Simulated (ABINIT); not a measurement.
# NaCoO2 (R-3m): a self-consistent loop beyond G0W0, cycle by cycle, part 2 of 3

How far does self-consistency move the gap of NaCoO2 (R-3m)?

ABINIT 10.8.3; PBEsol and many-body steps on it, plane waves. Known limits of the many-body steps: not at the basis limit; no spin polarisation; d states lean on the start; coarse k mesh.

So far. Step 5 (evGW0, cycle 1): Against G0W0 in ABINIT (4×4×4 mesh, 43 bands, screening to 106.1 eV, Godby-Needs plasmon pole), the gap moves by +0.336 eV. This first cycle still uses the starting levels; it takes the full correction, at all points of the mesh, and its linearised value is 1.753 eV. Step 6 (evGW0, cycle 2): Against the cycle before, the gap moves by −0.132 eV.

### Step 7. evGW0, cycle 3

Level of this step: evGW0 on PBEsol, plane waves, norm-conserving pseudopotentials (ABINIT).

run.abi

```
acell 3*1.0 Angstrom
rprim 
  1.440684582185 0.831779631315 5.146655142004
  -1.440684582185 0.831779631315 5.146655142004
  0.000000000000 -1.663559262711 5.146655141991
ntypat 3
znucl 11 27 8
natom 4
typat 1 2 3 3
xred 
  0.000000000000 0.000000000000 0.000000000000
  0.500000000000 0.500000000000 0.500000000000
  0.230592940000 0.230592940000 0.230592940000
  0.769407060000 0.769407060000 0.769407060000
pp_dirpath "pseudos"
pseudos "Na.upf, Co.upf, O.upf"
ecut 42
ngkpt 4 4 4
nshiftk 1
shiftk 0 0 0
kptopt 1
chksymbreak 0
istwfk *1
occopt 1
irdwfk 1
optdriver 4
nband 43
gwcalctyp 10
ecutsigx 42
symsigma 1
nkptgw 13
kptgw 
  0.0000000000 0.0000000000 0.0000000000
  0.2500000000 0.0000000000 0.0000000000
  0.5000000000 0.0000000000 0.0000000000
  0.2500000000 0.2500000000 0.0000000000
  0.5000000000 0.2500000000 0.0000000000
  -0.2500000000 0.2500000000 0.0000000000
  0.5000000000 0.5000000000 0.0000000000
  0.2500000000 0.2500000000 0.2500000000
  0.5000000000 0.2500000000 0.2500000000
  -0.2500000000 0.2500000000 0.2500000000
  0.5000000000 0.5000000000 0.2500000000
  -0.2500000000 0.5000000000 0.2500000000
  0.5000000000 0.5000000000 0.5000000000
bdgw 
  11 23
  11 23
  11 23
  11 23
  11 23
  11 23
  11 23
  11 23
  11 23
  11 23
  11 23
  11 23
  11 23
ecuteps 3.9
irdscr 1
ppmodel 1
irdqps 1
indata_prefix "in"
outdata_prefix "out"
tmpdata_prefix "tmp"
```

On the command line:

```
$ OMP_NUM_THREADS=1 mpirun -n 8 abinit run.abi > log
```

The program printed:

```text
.Version 10.8.3 of ABINIT. v10.8.2 released Aug 2026.

 Symmetries : space group R-3 m (#166); Bravais hR (rhombohedral)
[... echo of the input left out ...]
== DATASET  1 ==================================================================
-   mpi_nproc: 8, omp_nthreads: 1 (-1 if OMP is not activated)

--- !DatasetInfo
iteration_state: {dtset: 1, }
dimensions: {natom: 4, nkpt: 13, mband: 43, nsppol: 1, nspinor: 1, nspden: 1, mpw: 3268, }
cutoff_energies: {ecut:  42.0, pawecutdg:  -1.0, }
[...]
.  kptgw no:  3; Maximum DeltaE = (  -0.004   0.003) for band index:  1
[...]
.  kptgw no: 12; Maximum DeltaE = (  -0.005   0.003) for band index:  2
.  kptgw no: 13; Maximum DeltaE = (  -0.008   0.000) for band index:  1

== END DATASET(S) ==============================================================
================================================================================

 -outvars: echo values of variables after computation  --------
           etotal      0.0000000000E+00
            nband          43
             nkpt          13
          spgroup         166
 [... the other variables as echoed above ...]

 Calculation completed.
```

It took 78 s on 8 MPI ranks of Arm Neoverse V2, shared host; peak memory 6.5 GiB; 10 min of CPU time.

This step gave:

| Item | Value |
| --- | --- |
| quasiparticle gap on the mesh | 1.963 eV |
| gap of the density functional on the mesh | 0.7864 eV |
| k of the valence top | 0.5, 0.25, 0.25 |
| k of the conduction bottom | 0.5, 0.25, 0.25 |
| least direct quasiparticle gap on the computed points | 1.963 eV |

Against the cycle before, the gap moves by +0.006 eV.

### Step 8. Screening, 4×4×4 mesh, 43 bands, screening to 106.1 eV

This step: RPA screening on PBEsol, plane waves, norm-conserving pseudopotentials.

run.abi

```
acell 3*1.0 Angstrom
rprim 
  1.440684582185 0.831779631315 5.146655142004
  -1.440684582185 0.831779631315 5.146655142004
  0.000000000000 -1.663559262711 5.146655141991
ntypat 3
znucl 11 27 8
natom 4
typat 1 2 3 3
xred 
  0.000000000000 0.000000000000 0.000000000000
  0.500000000000 0.500000000000 0.500000000000
  0.230592940000 0.230592940000 0.230592940000
  0.769407060000 0.769407060000 0.769407060000
pp_dirpath "pseudos"
pseudos "Na.upf, Co.upf, O.upf"
ecut 42
ngkpt 4 4 4
nshiftk 1
shiftk 0 0 0
kptopt 1
chksymbreak 0
istwfk *1
occopt 1
irdwfk 1
optdriver 3
nband 43
ecuteps 3.9
inclvkb 2
awtr 1
symchi 1
gwcalctyp 10
mbpt_sciss 1.273 eV
nqptdm 1
qptdm 
  0 0 0
indata_prefix "in"
outdata_prefix "out"
tmpdata_prefix "tmp"
```

The program printed:

```text
.Version 10.8.3 of ABINIT. v10.8.2 released Aug 2026.

 Symmetries : space group R-3 m (#166); Bravais hR (rhombohedral)
[... echo of the input left out ...]
== DATASET  1 ==================================================================
-   mpi_nproc: 8, omp_nthreads: 1 (-1 if OMP is not activated)

--- !DatasetInfo
iteration_state: {dtset: 1, }
dimensions: {natom: 4, nkpt: 13, mband: 43, nsppol: 1, nspinor: 1, nspden: 1, mpw: 3268, }
cutoff_energies: {ecut:  42.0, pawecutdg:  -1.0, }
electrons: {nelect:   3.80000000E+01, charge:   0.00000000E+00, occopt:   1.00000000E+00, tsmear:   1.00000000E-02, }

 SCREENING: Calculation of the susceptibility and dielectric matrices

 Based on a program developped by R.W. Godby, V. Olevano, G. Onida, and L. Reining.
 Incorporated in ABINIT by V. Olevano, G.-M. Rignanese, and M. Torrent.
.Using double precision arithmetic ; gwpc =  8

[... cell and pseudopotentials left out ...]
--------------------------------------------------------------------------------

 ==== K-mesh for the wavefunctions ====
 Number of points in the irreducible wedge :    13
[... list of points left out ...]
 Together with 12 symmetry operations and time-reversal symmetry
 yields    64 points in the full Brillouin Zone.

 ==== Q-mesh for the screening function ====
 Number of points in the irreducible wedge :    13
[... list of points left out ...]
 Together with 12 symmetry operations and time-reversal symmetry
 yields    64 points in the full Brillouin Zone.

 setmesh: FFT mesh size selected  =    40x   40x   40
          total number of points  =        64000

 vcoul_init : cutoff-mode = AUXILIARY_FUNCTION
 q-points for optical limit:   1
     1)      0.000010    0.000020    0.000030

 Dielectric matrix will be calculated only for some
 selected q points provided by the user through the input variables
 nqptdm and qptdm

- screening: taking advantage of time-reversal symmetry
- Maximum band index for partially occupied states nbvw = 19
- Remaining bands to be divided among processors   nbcw = 24
- Number of bands treated by each node ~3

 rdqps: reading QP wavefunctions of the previous step
        looking for file in_QPS
 file not found, 1st iteration initialized with KS eigenelements

 screening : performing a first self-consistency
 update of the energies in W by a scissor operator
 applying a scissor operator of [eV] :   1.273

 Number of electrons calculated from density =   38.0000; Expected =   38.0000
 average of density, n =  0.152172
 r_s =    1.1620
 omega_plasma =   37.6290 [eV]

 calculating chi0 at frequencies [eV] :
  1    0.000000E+00    0.000000E+00
  2    0.000000E+00    3.762897E+01

--------------------------------------------------------------------------------
  q-point number  1        q = ( 0.000000, 0.000000, 0.000000) [r.l.u.]
--------------------------------------------------------------------------------
[... chi0 elements left out ...]
 For q-point:  0.000010 0.000020 0.000030
  dielectric constant =   7.1270
  dielectric constant without local fields =   7.6419

  Average fulfillment of the sum rule on Im[epsilon] for q-point    1 :     27.42  [%]
[... wings left out ...]
== END DATASET(S) ==============================================================
================================================================================

 -outvars: echo values of variables after computation  --------
           etotal      0.0000000000E+00
            nband          43
             nkpt          13
          spgroup         166
 [... the other variables as echoed above ...]

 Calculation completed.
```

Wall time 4.3 s (8 MPI ranks); peak memory 1.7 GiB; 34 s of CPU time.

This step gave:

```
ε∞ with local fields, on this mesh, along the program's q direction : 7.127
the same without local fields                                       : 7.642
plasma frequency                                                    : 37.63 eV
plane waves in the screening matrix                                 : 99
```

This screening uses the functional's bands under a rigid shift, the mean opening of the cycle before.

### Step 9. Screening, 4×4×4 mesh, 43 bands, screening to 106.1 eV

This step: RPA screening on PBEsol from quasiparticle energies, plane waves, norm-conserving pseudopotentials.

run.abi: that of step 8 with these lines changed.

```diff
@@ -31,7 +31,18 @@
 symchi 1
+irdqps 1
 gwcalctyp 10
-mbpt_sciss 1.273 eV
-nqptdm 1
+nqptdm 12
 qptdm 
-  0 0 0
+  0.2500000000 0.0000000000 0.0000000000
+  0.5000000000 0.0000000000 0.0000000000
+  0.2500000000 0.2500000000 0.0000000000
+  0.5000000000 0.2500000000 0.0000000000
+  -0.2500000000 0.2500000000 0.0000000000
+  0.5000000000 0.5000000000 0.0000000000
+  0.2500000000 0.2500000000 0.2500000000
+  0.5000000000 0.2500000000 0.2500000000
+  -0.2500000000 0.2500000000 0.2500000000
+  0.5000000000 0.5000000000 0.2500000000
+  -0.2500000000 0.5000000000 0.2500000000
+  0.5000000000 0.5000000000 0.5000000000
 indata_prefix "in"
```

mrgscr.stdin

```
2
merged
q0_SCR
out_SCR
1
```

On the command line:

```
$ OMP_NUM_THREADS=1 mpirun -n 8 abinit run.abi > log; mrgscr < mrgscr.stdin
```

The program printed:

```text
.Version 10.8.3 of ABINIT. v10.8.2 released Aug 2026.

 Symmetries : space group R-3 m (#166); Bravais hR (rhombohedral)
[... echo of the input left out ...]
== DATASET  1 ==================================================================
-   mpi_nproc: 8, omp_nthreads: 1 (-1 if OMP is not activated)

--- !DatasetInfo
iteration_state: {dtset: 1, }
dimensions: {natom: 4, nkpt: 13, mband: 43, nsppol: 1, nspinor: 1, nspden: 1, mpw: 3268, }
cutoff_energies: {ecut:  42.0, pawecutdg:  -1.0, }
[...]
q-point number  1        q = ( 0.250000, 0.000000, 0.000000) [r.l.u.]
--------------------------------------------------------------------------------
[... chi0 elements left out ...]
  Average fulfillment of the sum rule on Im[epsilon] for q-point    2 :     35.84  [%]

--------------------------------------------------------------------------------
  q-point number  2        q = ( 0.500000, 0.000000, 0.000000) [r.l.u.]
--------------------------------------------------------------------------------
[... chi0 elements left out ...]
  Average fulfillment of the sum rule on Im[epsilon] for q-point    3 :     28.56  [%]

 [... 10 further q-points ...]
```

It took 20 s on 8 MPI ranks; peak memory 3 GiB.

This step gave:

```
plasma frequency                    : 37.63 eV
plane waves in the screening matrix : 99
```

This screening reads the quasiparticle levels of the cycle before.

### Step 10. evGW, cycle 1

This step: evGW on PBEsol, plane waves, norm-conserving pseudopotentials.

run.abi: that of step 9 with these lines changed.

```diff
@@ -25,12 +25,10 @@
 irdwfk 1
-optdriver 3
+optdriver 4
 nband 43
-ecuteps 3.9
-inclvkb 2
-awtr 1
-symchi 1
-irdqps 1
 gwcalctyp 10
-nqptdm 12
-qptdm 
+ecutsigx 42
+symsigma 1
+nkptgw 13
+kptgw 
+  0.0000000000 0.0000000000 0.0000000000
   0.2500000000 0.0000000000 0.0000000000
@@ -47,2 +45,20 @@
   0.5000000000 0.5000000000 0.5000000000
+bdgw 
+  11 23
+  11 23
+  11 23
+  11 23
+  11 23
+  11 23
+  11 23
+  11 23
+  11 23
+  11 23
+  11 23
+  11 23
+  11 23
+ecuteps 3.9
+irdscr 1
+ppmodel 1
+irdqps 1
 indata_prefix "in"
```

On the command line:

```
$ OMP_NUM_THREADS=1 mpirun -n 8 abinit run.abi > log
```

The program printed:

```text
.Version 10.8.3 of ABINIT. v10.8.2 released Aug 2026.

 Symmetries : space group R-3 m (#166); Bravais hR (rhombohedral)
[... echo of the input left out ...]
== DATASET  1 ==================================================================
-   mpi_nproc: 8, omp_nthreads: 1 (-1 if OMP is not activated)

--- !DatasetInfo
iteration_state: {dtset: 1, }
dimensions: {natom: 4, nkpt: 13, mband: 43, nsppol: 1, nspinor: 1, nspden: 1, mpw: 3268, }
cutoff_energies: {ecut:  42.0, pawecutdg:  -1.0, }
[...]
.  kptgw no:  3; Maximum DeltaE = (  -0.267   0.000) for band index:  4
[...]
.  kptgw no: 12; Maximum DeltaE = (  -0.253   0.002) for band index:  2
.  kptgw no: 13; Maximum DeltaE = (  -0.261   0.002) for band index:  1

== END DATASET(S) ==============================================================
================================================================================

 -outvars: echo values of variables after computation  --------
           etotal      0.0000000000E+00
            nband          43
             nkpt          13
          spgroup         166
 [... the other variables as echoed above ...]

 Calculation completed.
```

Run time: 78 s. Hardware: 8 MPI ranks; peak memory 6.5 GiB.

This step gave:

| Quantity | Value |
| --- | --- |
| quasiparticle gap on the mesh | 2.531 eV |
| gap of the density functional on the mesh | 0.7864 eV |
| k of the valence top | 0.5, 0.25, 0.25 |
| k of the conduction bottom | 0.5, 0.25, 0.25 |
| least direct quasiparticle gap on the computed points | 2.531 eV |

Against G0W0 in ABINIT (4×4×4 mesh, 43 bands, screening to 106.1 eV, Godby-Needs plasmon pole), the gap moves by +0.778 eV.

### Step 11. Screening, 4×4×4 mesh, 43 bands, screening to 106.1 eV

This step: RPA screening on PBEsol, plane waves, norm-conserving pseudopotentials.

run.abi

```
acell 3*1.0 Angstrom
rprim 
  1.440684582185 0.831779631315 5.146655142004
  -1.440684582185 0.831779631315 5.146655142004
  0.000000000000 -1.663559262711 5.146655141991
ntypat 3
znucl 11 27 8
natom 4
typat 1 2 3 3
xred 
  0.000000000000 0.000000000000 0.000000000000
  0.500000000000 0.500000000000 0.500000000000
  0.230592940000 0.230592940000 0.230592940000
  0.769407060000 0.769407060000 0.769407060000
pp_dirpath "pseudos"
pseudos "Na.upf, Co.upf, O.upf"
ecut 42
ngkpt 4 4 4
nshiftk 1
shiftk 0 0 0
kptopt 1
chksymbreak 0
istwfk *1
occopt 1
irdwfk 1
optdriver 3
nband 43
ecuteps 3.9
inclvkb 2
awtr 1
symchi 1
gwcalctyp 10
mbpt_sciss 1.862 eV
nqptdm 1
qptdm 
  0 0 0
indata_prefix "in"
outdata_prefix "out"
tmpdata_prefix "tmp"
```

The program printed:

```text
.Version 10.8.3 of ABINIT. v10.8.2 released Aug 2026.

 Symmetries : space group R-3 m (#166); Bravais hR (rhombohedral)
[... echo of the input left out ...]
== DATASET  1 ==================================================================
-   mpi_nproc: 8, omp_nthreads: 1 (-1 if OMP is not activated)

--- !DatasetInfo
iteration_state: {dtset: 1, }
dimensions: {natom: 4, nkpt: 13, mband: 43, nsppol: 1, nspinor: 1, nspden: 1, mpw: 3268, }
cutoff_energies: {ecut:  42.0, pawecutdg:  -1.0, }
[...]
[... chi0 elements left out ...]
 For q-point:  0.000010 0.000020 0.000030
  dielectric constant =   6.4088
  dielectric constant without local fields =   6.8562

  Average fulfillment of the sum rule on Im[epsilon] for q-point    1 :     28.17  [%]
[... wings left out ...]
== END DATASET(S) ==============================================================
================================================================================

 -outvars: echo values of variables after computation  --------
           etotal      0.0000000000E+00
            nband          43
             nkpt          13
          spgroup         166
 [... the other variables as echoed above ...]

 Calculation completed.
```

It took 4.6 s on 8 MPI ranks; peak memory 1.6 GiB.

This step gave:

```yaml
eps_infinity_with_local_fields_on_this_mesh_along_the_program_s_q_direction: 6.409
the_same_without_local_fields: 6.856
plasma_frequency: 37.63 eV
plane_waves_in_the_screening_matrix: 99
```

This screening uses the functional's bands under a rigid shift, the mean opening of the cycle before.

### Step 12. Screening, 4×4×4 mesh, 43 bands, screening to 106.1 eV

This step: RPA screening on PBEsol from quasiparticle energies, plane waves, norm-conserving pseudopotentials.

run.abi: that of step 11 with these lines changed.

```diff
@@ -31,7 +31,18 @@
 symchi 1
+irdqps 1
 gwcalctyp 10
-mbpt_sciss 1.862 eV
-nqptdm 1
+nqptdm 12
 qptdm 
-  0 0 0
+  0.2500000000 0.0000000000 0.0000000000
+  0.5000000000 0.0000000000 0.0000000000
+  0.2500000000 0.2500000000 0.0000000000
+  0.5000000000 0.2500000000 0.0000000000
+  -0.2500000000 0.2500000000 0.0000000000
+  0.5000000000 0.5000000000 0.0000000000
+  0.2500000000 0.2500000000 0.2500000000
+  0.5000000000 0.2500000000 0.2500000000
+  -0.2500000000 0.2500000000 0.2500000000
+  0.5000000000 0.5000000000 0.2500000000
+  -0.2500000000 0.5000000000 0.2500000000
+  0.5000000000 0.5000000000 0.5000000000
 indata_prefix "in"
```

mrgscr.stdin is that of step 9.

On the command line:

```
$ OMP_NUM_THREADS=1 mpirun -n 8 abinit run.abi > log; mrgscr < mrgscr.stdin
```

The program printed:

```text
.Version 10.8.3 of ABINIT. v10.8.2 released Aug 2026.

 Symmetries : space group R-3 m (#166); Bravais hR (rhombohedral)
[... echo of the input left out ...]
== DATASET  1 ==================================================================
-   mpi_nproc: 8, omp_nthreads: 1 (-1 if OMP is not activated)

--- !DatasetInfo
iteration_state: {dtset: 1, }
dimensions: {natom: 4, nkpt: 13, mband: 43, nsppol: 1, nspinor: 1, nspden: 1, mpw: 3268, }
cutoff_energies: {ecut:  42.0, pawecutdg:  -1.0, }
[...]
q-point number  1        q = ( 0.250000, 0.000000, 0.000000) [r.l.u.]
--------------------------------------------------------------------------------
[... chi0 elements left out ...]
  Average fulfillment of the sum rule on Im[epsilon] for q-point    2 :     36.73  [%]

--------------------------------------------------------------------------------
  q-point number  2        q = ( 0.500000, 0.000000, 0.000000) [r.l.u.]
--------------------------------------------------------------------------------
[... chi0 elements left out ...]
  Average fulfillment of the sum rule on Im[epsilon] for q-point    3 :     29.08  [%]

 [... 10 further q-points ...]
```

The job ended after 23 s (8 MPI ranks; peak memory 3 GiB).

This step gave:

```yaml
plasma_frequency: 37.63 eV
plane_waves_in_the_screening_matrix: 99
```

This screening reads the quasiparticle levels of the cycle before.

### Step 13. evGW, cycle 2

This step: evGW on PBEsol, plane waves, norm-conserving pseudopotentials.

run.abi: that of step 12 with these lines changed.

```diff
@@ -25,12 +25,10 @@
 irdwfk 1
-optdriver 3
+optdriver 4
 nband 43
-ecuteps 3.9
-inclvkb 2
-awtr 1
-symchi 1
-irdqps 1
 gwcalctyp 10
-nqptdm 12
-qptdm 
+ecutsigx 42
+symsigma 1
+nkptgw 13
+kptgw 
+  0.0000000000 0.0000000000 0.0000000000
   0.2500000000 0.0000000000 0.0000000000
@@ -47,2 +45,20 @@
   0.5000000000 0.5000000000 0.5000000000
+bdgw 
+  11 23
+  11 23
+  11 23
+  11 23
+  11 23
+  11 23
+  11 23
+  11 23
+  11 23
+  11 23
+  11 23
+  11 23
+  11 23
+ecuteps 3.9
+irdscr 1
+ppmodel 1
+irdqps 1
 indata_prefix "in"
```

On the command line:

```
$ OMP_NUM_THREADS=1 mpirun -n 8 abinit run.abi > log
```

The program printed:

```text
.Version 10.8.3 of ABINIT. v10.8.2 released Aug 2026.

 Symmetries : space group R-3 m (#166); Bravais hR (rhombohedral)
[... echo of the input left out ...]
== DATASET  1 ==================================================================
-   mpi_nproc: 8, omp_nthreads: 1 (-1 if OMP is not activated)

--- !DatasetInfo
iteration_state: {dtset: 1, }
dimensions: {natom: 4, nkpt: 13, mband: 43, nsppol: 1, nspinor: 1, nspden: 1, mpw: 3268, }
cutoff_energies: {ecut:  42.0, pawecutdg:  -1.0, }
[...]
.  kptgw no:  3; Maximum DeltaE = (  -0.069   0.001) for band index:  1
[...]
.  kptgw no: 12; Maximum DeltaE = (   0.026  -0.000) for band index:  7
.  kptgw no: 13; Maximum DeltaE = (  -0.072   0.001) for band index:  1

== END DATASET(S) ==============================================================
================================================================================

 -outvars: echo values of variables after computation  --------
           etotal      0.0000000000E+00
            nband          43
             nkpt          13
          spgroup         166
 [... the other variables as echoed above ...]

 Calculation completed.
```

Run time: 84 s. Hardware: 8 MPI ranks; peak memory 6.5 GiB; 11 min of CPU time.

Numbers from this step:

```yaml
quasiparticle_gap_on_the_mesh: 2.683 eV
gap_of_the_density_functional_on_the_mesh: 0.7864 eV
k_of_the_valence_top: 0.5, 0.25, 0.25
k_of_the_conduction_bottom: 0.5, 0.25, 0.25
least_direct_quasiparticle_gap_on_the_computed_points: 2.683 eV
```

Against the cycle before, the gap moves by +0.152 eV.

(Part 2 of 3 ends here.)

[Paths, hosts, dates, memory and timing lines, banners, echoed tables and standing remarks are left out of the program output.]

[Logs are printed without paths, hosts, clocks, repeated set-up lines and the standing remarks that a program may print on its own settings, such as how far it seeks lower states.]

[Runs of the session that timed out or met a known fault of the program may be left out.]

[Hosts, paths, dates, database ids (printed as entryN), source tags and the programs' standing remarks are cut or masked in the printed files.]

[G0W0 gaps are taken among the corrected bands and points alone; a level outside them can change the order at an edge.]

[Where the unnamed code stands beside ABINIT at settings called matched, ABINIT's density can come from a denser mesh and the files from another edition; pairs whose starting gaps differed by over 0.03 eV were left out, so agreement reads better than it is.]
